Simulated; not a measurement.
# NaErS2: spectral function in the small cell's zone

Aim: the bands of NaErS2 unfolded onto the small cell's zone, to see what the superstructure does to them. Spin–orbit coupling is left out of the bands unless a step names it.

Method: DFT, LDA+U, plane-wave PAW, default files, scalar-relativistic.

In doubt: a part-filled 4f shell, where there is one, can sit in one of many states, so energies may not be the lowest and differences between runs may mislead; derivatives with an open 4f shell can jump between states, which bears on forces and vibrations.

### 1. Starting point

Symmetry: R-3m, No. 166, trigonal system. The conventional cell has a = 3.933 Å, b = 3.933 Å, c = 19.800 Å, α = 90.00°, β = 90.00°, γ = 120.00°. Nearest to Er lie 6 S at 2.72 Å. Nearest to S lie 3 Er at 2.72 Å and 3 Na at 2.90 Å. Na has 6 S at 2.90 Å nearest. Farther neighbours and most contacts between anions are not listed.

As a file:

```cif
data_structure
_symmetry_space_group_name_H-M 'P 1'
_symmetry_Int_Tables_number 1
_cell_length_a 6.9798
_cell_length_b 6.9798
_cell_length_c 6.9798
_cell_angle_alpha 32.729
_cell_angle_beta 32.729
_cell_angle_gamma 32.729
_cell_volume 88.42
loop_
_atom_site_label
_atom_site_type_symbol
_atom_site_fract_x
_atom_site_fract_y
_atom_site_fract_z
_atom_site_occupancy
Er1 Er 0.00000 0.00000 0.00000 1
S2 S 0.74259 0.74259 0.74259 1
S3 S 0.25741 0.25741 0.25741 1
Na4 Na 0.50000 0.50000 0.50000 1
```

### 2. Effective bands

The supercell folds the bands of 2 small cells together. Projecting each state on the small cell's wave vectors undoes that and gives the initial-state part of what angle-resolved photoemission maps, without matrix elements.

Input file input.yaml:

```yaml
crystal:
  lattice:
    - [1.96655, 1.1353881719, 6.6001]
    - [-1.96655, 1.1353881719, 6.6001]
    - [0.0, -2.2707763437, 6.6001]
  atoms:
    - { symbol: Er, position: [0.0, 0.0, 0.0], spin: 3.0 }
    - { symbol: S, position: [0.74259, 0.74259, 0.74259] }
    - { symbol: S, position: [0.25741, 0.25741, 0.25741] }
    - { symbol: Na, position: [0.5, 0.5, 0.5] }
magnetization:
  spin_polarized: true
kpoints:
  mp_grid: { grid: [8, 8, 8] }
  band_path:
    path:
      - [[0.0, 0.0, 0.0], [0.5, 0.5, 0.5], [0.813605, 0.186395, 0.5]]
      - [[0.5, -0.186395, 0.186395], [0.5, 0.0, 0.0], [0.0, 0.0, 0.0], [0.343198, -0.343198, 0.0]]
      - [[0.656802, 0.0, 0.343198], [0.5, 0.0, 0.5], [0.0, 0.0, 0.0]]
    npoints: 7
scf:
  occupations: { method: fermi_dirac, width: 0.02 }
  n_extra_bands: 10
hamiltonian:
  xc: lda
  pseudopotentials: { kind: paw }
  hubbard: [{ species: Er, l: f, u_eff: 6 }]
output:
  forces: true
  stress: true
  dos:
    projected: true
    de: 0.05
    e_range: [-30, 12]
    nscf_kmesh: { grid: [10, 10, 10] }
  fatbands: true
  eigenstates:
    kpoints:
      - [0.0, 0.0, 0.0]
      - [-0.04315883, -0.04240925, -0.08406892]
      - [-0.08631767, -0.0848185, -0.16813783]
      - [-0.1294765, -0.12722775, -0.25220675]
      - [-0.17263533, -0.169637, -0.33627567]
      - [-0.21579417, -0.21204625, -0.42034458]
      # [... 46 more points ...]
      - [0.39417967, 0.32136833, -0.09674133]
      - [0.43813683, 0.40622867, -0.05278417]
    e_range: [-7.0, 6.0]
    unfold: { supercell_matrix: [[-1, 2, 0], [0, 2, -1], [-1, 2, -1]] }
```

Started as:

```bash
dft run input.yaml --threads 2 --pin off --max-ram 6144MiB --backend cpu --events-out ev --progress --plain --runs-dir out
```

Numbers of over 12 decimals in the logs are rounded to 6 here.

The program printed:

```text
basis.fft_grid_basis auto: the FFT boxes are laid along the combinations [[1, 0, -1], [0, 1, -1], [0, 0, 1]] of the cell's own vectors, 3.933, 3.933 and 6.980 Å long. The dense box has 27×27×48 points. Along the cell's own vectors, as sized, it would have 48×48×48, 3.16 times as many. Of the 12 symmetry operations that the crystal satisfies within crystal.symmetry.tolerance (time reversal apart; of a slab, those that [...]
Er: projections on atomic orbitals take those of the free atom [Kr 4d10] 4f12 5s2 5p6 5d0 6s2, of charge +0.00 (hamiltonian.pseudopotentials.projection_atoms); the dataset's partial waves leave at most 1.3e-4 of an orbital's norm unspanned inside its sphere
S: projections on atomic orbitals take those of the free atom [Ne] 3s2 3p4, of charge +0.00 (hamiltonian.pseudopotentials.projection_atoms); the dataset's partial waves leave at most 1.6e-7 of an orbital's norm unspanned inside its sphere
Na: projections on atomic orbitals take those of the free atom [He] 2s2 2p6 3s1, of charge +0.00 (hamiltonian.pseudopotentials.projection_atoms); the dataset's partial waves leave at most 1.8e-8 of an orbital's norm unspanned inside its sphere
scf.n_extra_bands = 10 over 22 filled bands (N_el = 43.0): the run solves 32 bands
Engine: dft, aarch64-unknown-linux-gnu
Pseudopotentials: kind: paw
Pseudopotential: Er, paw, valence charge 22, recommended cutoff 420 eV (normal), Er.paw
Pseudopotential: S, paw, valence charge 6, recommended cutoff 420 eV (normal), S.paw
Pseudopotential: Na, paw, valence charge 9, recommended cutoff 420 eV (normal), Na.paw
Functional definition: SPW92
  exchange = slater_x
  correlation = pw_c
Crystal: 4 atoms, lattice volume = 88.420 Å³
Basis set: ecut = 420 eV, 1739 PW (Γ), FFT grids on a1−a3, a2−a3, a3
Bands: 32, of which v1, the nominal top of the filled ones, is band 22 counted from 1 (21 counted from 0)
Symmetry: 12 space group operations
Space group: R-3m (ITA 166), of the structure as read, at distance tolerance 4.5e-5 Å
Magnetic group: BNS 166.97 (UNI 1327), of the structure as read, at distance tolerance 4.5e-5 Å
k-points: 65 of 512
Non-local potential: Er, projectors of the file, l = 0: 3, l = 1: 2, l = 2: 2, l = 3: 3
Non-local potential: S, projectors of the file, l = 0: 2, l = 1: 2, l = 2: 2
Non-local potential: Na, projectors of the file, l = 0: 3, l = 1: 2, l = 2: 1
PAW form: soft (Blöchl's): semilocal exchange-correlation on the pseudo side does not see the compensation charge
PAW frozen core: Er, regenerated for the run's functional, and the local potential with it (the file was generated under x = pbe(κ = 0.804, μ = 0.219515), c = pbe(β = 0.066725))
PAW frozen core: S, regenerated for the run's functional, and the local potential with it (the file was generated under x = pbe(κ = 0.804, μ = 0.219515), c = pbe(β = 0.066725))
PAW frozen core: Na, regenerated for the run's functional, and the local potential with it (the file was generated under x = pbe(κ = 0.804, μ = 0.219515), c = pbe(β = 0.066725))
PAW one-centre angular grid: Er, 590 points (default); XC on 64 Gauss nodes
PAW one-centre angular grid: S, 110 points (default); XC on 64 Gauss nodes
PAW one-centre angular grid: Na, 110 points (default); XC on 64 Gauss nodes
Initial density: superposition of atomic densities (chi_scale 0.1, normalization cell, long waves kept (reshape's long-wave potential 0.02 eV rms))
Initial wavefunctions: pseudopotential atomic-orbital guess
Functional: x = slater, c = lda
SCF iter   1: F=—  HF=-15074.226406 eV  |F-HF|=—  |Δ(HF+E_count)|=         —  Δρ=2.64e-2 (↑2.40e-2 ↓2.64e-2)  dr2=1.37e0  dr2_m=2.86e-1  M=2.958 μB ∫|m|=2.958 μB  β_m=0.30  ethr=3.10e-3  ⟨swp⟩=6.0  Hψ=17814  notcnv=0  defer=13
preconditioner: auto → Kerker (q_TF=auto, 2.419 Å⁻¹)  [metal: Δε(μ)=0.017 eV  Ē_g=16.352 eV  σ=0.020 eV  W_gap=0.20  n_scr=22 (ndim 8)  ℏωp=24.7 eV  f_vac=0.000  D(μ)=0.92/eV (n_scr^D=2)]
spin=Collinear: Kerker preconditioning applied to the charge; magnetization (m = ρ↑ − ρ↓) channel mixes plain (no charge-response kernel on spin).
SCF iter   2: F=—  HF=-15074.134789 eV  |F-HF|=—  |Δ(HF+E_count)|=   9.16e-2  Δρ=2.46e-2 (↑1.75e-2 ↓2.46e-2)  dr2=6.64e-1  dr2_m=2.36e-1  M=2.999 μB ∫|m|=2.999 μB  β_m=0.52  ethr=3.10e-3  ⟨swp⟩=1.1  Hψ=5221  notcnv=0
SCF iter   3: F=—  HF=-15074.542886 eV  |F-HF|=—  |Δ(HF+E_count)|=   4.08e-1  Δρ=6.36e-3 (↑4.56e-3 ↓6.36e-3)  dr2=5.69e-2  dr2_m=1.56e-2  M=3.000 μB ∫|m|=3.034 μB  β_m=0.68  ethr=1.54e-3  ⟨swp⟩=2.2  Hψ=8207  notcnv=0
SCF iter   4: F=—  HF=-15074.555845 eV  |F-HF|=—  |Δ(HF+E_count)|=   1.30e-2  Δρ=3.73e-3 (↑3.73e-3 ↓1.63e-3)  dr2=2.20e-2  dr2_m=1.48e-3  M=3.000 μB ∫|m|=3.051 μB  β_m=0.56  ethr=1.32e-4  ⟨swp⟩=3.1  Hψ=10377  notcnv=0
SCF iter   5: F=—  HF=-15074.543492 eV  |F-HF|=—  |Δ(HF+E_count)|=   1.24e-2  Δρ=1.58e-3 (↑1.12e-3 ↓1.58e-3)  dr2=8.46e-3  dr2_m=5.99e-4  M=3.000 μB ∫|m|=3.038 μB  β_m=0.78  ethr=5.11e-5  ⟨swp⟩=3.0  Hψ=9410  notcnv=0
SCF iter   6: F=—  HF=-15074.548173 eV  |F-HF|=—  |Δ(HF+E_count)|=   4.68e-3  Δρ=6.16e-4 (↑4.03e-4 ↓6.16e-4)  dr2=2.68e-3  dr2_m=5.88e-5  M=3.000 μB ∫|m|=3.028 μB  β_m=0.89  ethr=1.97e-5  ⟨swp⟩=2.0  Hψ=8072  notcnv=0
SCF iter   7: F=—  HF=-15074.549503 eV  |F-HF|=—  |Δ(HF+E_count)|=   1.33e-3  Δρ=6.76e-4 (↑1.58e-4 ↓6.76e-4)  dr2=9.88e-4  dr2_m=1.00e-4  M=3.000 μB ∫|m|=3.020 μB  β_m=0.94  ethr=6.24e-6  ⟨swp⟩=2.5  Hψ=7146  notcnv=0
SCF iter   8: F=—  HF=-15074.549555 eV  |F-HF|=—  |Δ(HF+E_count)|=   5.17e-5  Δρ=1.81e-4 (↑8.83e-5 ↓1.81e-4)  dr2=1.11e-4  dr2_m=6.99e-6  M=3.000 μB ∫|m|=3.018 μB  β_m=0.97  ethr=2.30e-6  ⟨swp⟩=2.7  Hψ=7510  notcnv=0
Symmetry: 4 space group operations
k-points: 150 of 512
Initial density: handed on by an earlier stage of this run
SCF iter   1: F=—  HF=-15074.569051 eV  |F-HF|=—  |Δ(HF+E_count)|=         —  Δρ=1.37e-2 (↑9.22e-5 ↓1.37e-2)  dr2=1.88e-2  dr2_m=3.79e-2  M=3.000 μB ∫|m|=3.011 μB  ethr=2.33e-6  ⟨swp⟩=9.0  Hψ=60272  notcnv=0  defer=750
iteration 1: the SCF starts in the orbital order of the open f shells that the search before it chose, by its bands or by converging an SCF in each of two, with that order's moments; no other order was found more than 0.2 meV higher (one found slightly lower counts as degenerate)
preconditioner: auto → Resta (q_TF=auto, 2.419 Å⁻¹)  ε∞=3.3  [insulator: Δε(μ)=1.921 eV  Ē_g=16.246 eV  σ=0.020 eV  W_gap=1.00  n_scr=22 (ndim 8)  ℏωp=24.7 eV  f_vac=0.015  D(μ)=0.00/eV (n_scr^D=0)  ε∞_Penn≈3.3]
spin=Collinear: Resta preconditioning applied to the charge; magnetization (m = ρ↑ − ρ↓) channel mixes plain (no charge-response kernel on spin).
SCF iter   2: F=—  HF=-15074.577810 eV  |F-HF|=—  |Δ(HF+E_count)|=   8.76e-3  Δρ=1.61e-3 (↑1.37e-3 ↓1.61e-3)  dr2=1.71e-2  dr2_m=1.81e-5  M=3.000 μB ∫|m|=3.015 μB  β_m=0.30  ethr=2.33e-6  ⟨swp⟩=3.6  Hψ=27877  notcnv=0
SCF iter   3: F=—  HF=-15074.572581 eV  |F-HF|=—  |Δ(HF+E_count)|=   5.23e-3  Δρ=3.96e-4 (↑3.96e-4 ↓3.49e-4)  dr2=2.07e-3  dr2_m=6.64e-6  M=3.000 μB ∫|m|=3.013 μB  β_m=0.33  ethr=2.33e-6  ⟨swp⟩=3.0  Hψ=23733  notcnv=0  defer=403
SCF iter   4: F=—  HF=-15074.572136 eV  |F-HF|=—  |Δ(HF+E_count)|=   4.45e-4  Δρ=1.83e-4 (↑1.83e-4 ↓1.15e-4)  dr2=2.71e-4  dr2_m=4.84e-6  M=3.000 μB ∫|m|=3.013 μB  β_m=0.43  ethr=2.33e-6  ⟨swp⟩=1.7  Hψ=10977  notcnv=0  defer=405
SCF iter   5: F=—  HF=-15074.572066 eV  |F-HF|=—  |Δ(HF+E_count)|=         —  Δρ=7.68e-5 (↑6.28e-5 ↓7.68e-5)  dr2=1.10e-5  dr2_m=1.98e-6  M=3.000 μB ∫|m|=3.013 μB  β_m=0.43  ethr=6.30e-7  ⟨swp⟩=2.4  Hψ=13727  notcnv=0  defer=536
Mixer restart at iter 5: flushing history
SCF iter   6: F=—  HF=-15074.572068 eV  |F-HF|=—  |Δ(HF+E_count)|=   1.66e-6  Δρ=5.89e-5 (↑3.30e-5 ↓5.89e-5)  dr2=3.91e-6  dr2_m=1.03e-6  M=3.000 μB ∫|m|=3.013 μB  β_m=0.72  ethr=2.57e-8  ⟨swp⟩=2.2  Hψ=14442  notcnv=0  defer=556
SCF iter   7: F=—  HF=-15074.572071 eV  |F-HF|=—  |Δ(HF+E_count)|=   3.86e-6  Δρ=2.00e-5 (↑4.60e-6 ↓2.00e-5)  dr2=5.62e-7  dr2_m=8.28e-8  M=3.000 μB ∫|m|=3.012 μB  β_m=0.86  ethr=9.10e-9  ⟨swp⟩=2.0  Hψ=15920  notcnv=0  defer=598
SCF iter   8: F=—  HF=-15074.572071 eV  |F-HF|=—  |Δ(HF+E_count)|=   1.65e-7  Δρ=4.90e-6 (↑4.90e-6 ↓4.42e-6)  dr2=1.51e-7  dr2_m=9.64e-10  M=3.000 μB ∫|m|=3.012 μB  β_m=0.84  ethr=1.31e-9  ⟨swp⟩=2.0  Hψ=15938  notcnv=0  defer=546
SCF iter   9: F=-15074.572071 eV  HF=-15074.572071 eV  |F-HF|=6.80e-10  |Δ(HF+E_count)|=   9.94e-9  Δρ=1.58e-6 (↑1.58e-6 ↓1.41e-6)  dr2=4.06e-9  dr2_m=7.60e-11  M=3.000 μB ∫|m|=3.012 μB  ethr=2.33e-10  ⟨swp⟩=7.2  Hψ=47702  notcnv=0
SCF 1 converged in 9 iterations: F = -15074.572071 eV  dr2 = 4.06e-9
  greatest PAW one-centre occupation: 0.999 electrons in one spin orbital (limit 2), on the Na atom at site 3 (counted from 0), in its partial waves of l = 0
NSCF: frozen V_eff on 52 k-points
NSCF: frozen V_eff on 282 k-points
[...]
SCF converged after 17 iterations (8 of them in the search for the orbital order of the open f shells)
Magnetization: 3.0000 μB (23.0000 up, 20.0000 down)
Absolute magnetization: 3.0088 μB (∫|ρ↑−ρ↓|, with the PAW one-centre terms)
Spin contamination: 0.0024 ħ² per cell (⟨S²⟩ above its minimum at these occupations)
Per-site moments (μB) at R_I (Å): [(2.966504, 1.123360), (0.000792264, 1.123360), (0.000792264, 1.123360), (-0.000155743, 1.194451)]
Free energy (F): -15074.572071 eV
Harris-Foulkes:  -15074.572071 eV  (|F-HF|=6.80e-10)
Internal energy: -15074.572071 eV  (E = F + TS)
E sigma→0 (E₀):  -15074.572071 eV
Fermi energy:    7.234319 eV
--- Per-component energies (eV) ---
  E_band       = -322.966530
  E_kinetic    = 724.731499
  E_local      = -6868.818742  (includes V_loc(G=0)·N_el)
  E_nonlocal   = 825.682778
  E_hartree    = 2827.419084
  E_xc         = -431.257097
  E_vxc        = -461.793639  (∫ρ·V_xc dr)
  E_hubbard    = 0.260846  (on-site DFT+U / exact-exchange correction)
  E_vhub       = -32.578110  (the Hubbard potential's part of the band-sum identity)
  E_paw        = -8271.020814  (= ΣΔE_a)
  E_vpaw       = -165.031842  (= ΣTr[D̂ρ^β])
  E_aug_tail   = -0.000014  (compensation charges beyond the density's cutoff)
  E_ewald      = -3883.891720
  E_core_change = 2.322108  (= ΣΔE_core)
  E_smearing   = -0.000000  (= −TS)
  E_closure    = 0.000000  (closes the sum)
  Σ components = -15074.572071   (vs F -15074.572071, Δ=0.00e0)
--- Forces (eV/Å), atoms counted from 1 ---
  atom   1  Er     0.00000000     0.00000000     0.00000000
  atom   2  S     -0.02014406    -0.01163018    -0.33308235
  atom   3  S      0.02014406     0.01163018     0.33308235
  atom   4  Na    -0.00000000     0.00000000     0.00000000
  max |Σ_I F_I| component: 5.05e-29 eV/Å
--- Stress (GPa, compression-positive) ---
       -3.975343       0.080165      -0.115727
        0.080165      -4.067910      -0.066815
       -0.115739      -0.066822      -3.694199
  P = ⅓ Tr σ = -3.9125 GPa (-39.125 kbar)
--- Band table (eV; the first three rows and the last of 300) ---
  k-point 0 ↑: bands = [... 18 lower, 4.9037, 4.9059, 6.5006, 6.6634, 6.6712, 10.0272, 10.0327, 10.3095, ... 6 higher]
  k-point 1 ↑: bands = [... 18 lower, 4.6754, 4.9552, 5.9149, 6.4548, 6.5250, 9.8849, 10.3831, 10.5426, ... 6 higher]
  k-point 2 ↑: bands = [... 18 lower, 4.3967, 4.6913, 5.0308, 6.1022, 6.2240, 9.5346, 10.9802, 11.0956, ... 6 higher]
  k-point 149 ↓: bands = [... 18 lower, 6.3925, 6.5007, 7.9778, 8.0161, 8.0980, 10.2754, 10.3169, 10.3171, ... 6 higher]
Occupation matrices written to <dir>
```

It took 1.7 min on 2 threads of Arm Neoverse V1, shared host; peak memory 1.2 GiB.

In the SCF lines HF is the Harris–Foulkes energy and dr2 the Hartree energy of the density residual, in eV; the loop may stop once dr2 is under the threshold and the program's other checks hold. Hψ counts applications of the Hamiltonian.

Numbers from this step:

```yaml
free_energy: -15074.5721 eV
fermi_energy: 7.234 eV
magnetization: 3.000 μB
absolute_magnetization: 3.009 μB
site_moments: 2.967, 7.92e-4, 7.92e-4, -1.56e-4 μB
symmetry_operations: 4
pressure: -3.912 GPa
gap_on_the_k_mesh: 1.196 eV
zero_of_energy: valence-band maximum
share_of_occupied_states_in_no_projected_shell: 0.0032 of the occupied states in the window
gap_on_the_path: 1.196 eV
least_direct_gap_on_the_path: 1.339 eV
valence_top_on_path: 0 eV
```

A(k,E), total, spin up over k along the path and E. Zero: valence-band maximum.

Ten even steps from '_' (0.00 eV⁻¹) to '@' (3.29 eV⁻¹), each cell a mean:
```
++----::__....::==::::....------++==::++==::..--::____..--..
....____..==----__::..______........----__--==--::::....::--
____..--==::----::--==--..::--..____::__::--==--::::::::----
__==++==..____________::++--..--..::--++--______..::::..____
@@**..____________________::++**@@%%==____________..::______
==--::__________..________..::--==--::..________..____..____
______::::____....::......____________....______________::__
________..----..__________________________....____________--
____________________________________________________________
____________________________________________________________
==..__________________________..==::________________________
@@@@**--__________________..++@@@@@@##==____________________
__::::++####%%++----......====::__..::::==::......____..==##
____::....::::--::::::--++--..______::::--****++==--::--==::
....::..______..==--====....::........::::....--==**%%**::__
____..------======++::..::--__________::..______..------====
________..________..----::____________..--______::..________
__________________________________________--==--..__________
____________________________________________________________
____________________________________________________________
____________________________________________________________
____________________________________________________________
```
Columns: k along the path (Å⁻¹) from 0 to 5.02 (not evenly spaced); rows upwards: E (eV) from -6.14 to 6.15.

A(k,E), total, spin dn over k along the path and E. Zero: valence-band maximum.

Values in eV⁻¹, 12 rows by 16 columns, each cell a mean:
```
0.95 0.45 0.65 0.96 0.87 0.61 0.15 0.77 0.95 0.89 1.13 0.95 1.14 0.62 0.60 1.08
0.44 1.35 0.74 0.70 0.53 0.68 1.30 1.03 0.51 0.70 1.07 0.82 0.68 0.81 0.75 0.60
2.24 0.53 0.05 0.04 0.24 0.06 0.11 1.02 2.14 1.97 0.30 0.04 0.05 0.40 0.50 0.05
0.12 0.42 0.66 0.59 0.49 0.40 0.27 0.12 0.11 0.12 0.29 0.24 0.26 0.09 0.16 0.61
1.39 1.32 1.32 1.40 1.27 1.26 1.27 1.30 1.38 1.38 1.30 1.26 1.23 1.24 1.25 1.35
0.38 0.18 0.17 0.17 0.16 0.15 0.14 0.16 0.33 0.29 0.17 0.16 0.16 0.16 0.16 0.17
2.08 1.59 1.44 1.24 0.58 0.46 0.42 1.41 2.12 2.10 1.14 0.41 0.24 0.16 0.15 0.95
0.35 0.62 0.51 0.74 1.20 0.97 1.38 0.79 0.39 0.44 0.95 1.35 1.53 1.65 1.74 1.03
0.06 0.55 0.86 0.86 1.04 1.34 0.90 0.60 0.06 0.07 0.62 0.22 0.24 0.87 0.93 0.85
0.14 0.09 0.13 0.13 0.12 0.14 0.14 0.07 0.15 0.14 0.14 0.79 0.77 0.22 0.11 0.13
1.16 1.12 1.11 1.11 1.09 1.11 1.14 1.13 1.15 1.15 1.12 1.12 1.11 1.09 1.10 1.11
0.71 0.74 0.77 0.77 0.77 0.74 0.73 0.73 0.71 0.71 0.74 0.74 0.74 0.75 0.76 0.77
```
Columns: k along the path (Å⁻¹) from 0 to 5.02 (not evenly spaced); rows upwards: E (eV) from -6.14 to 6.15.

(Continued in part 2 of 3.)

[Logs are printed without paths, hosts, clocks, repeated set-up lines and the standing remarks that a program may print on its own settings, such as how far it seeks lower states.]

[Hosts, paths, dates, database ids (printed as entryN), source tags and the programs' standing remarks are cut or masked in the printed files.]

[Maps of the electrostatic potential energy from the program leave out the sawtooth potential of an applied field or a dipole correction, so their vacuum need not be flat; work functions include it.]
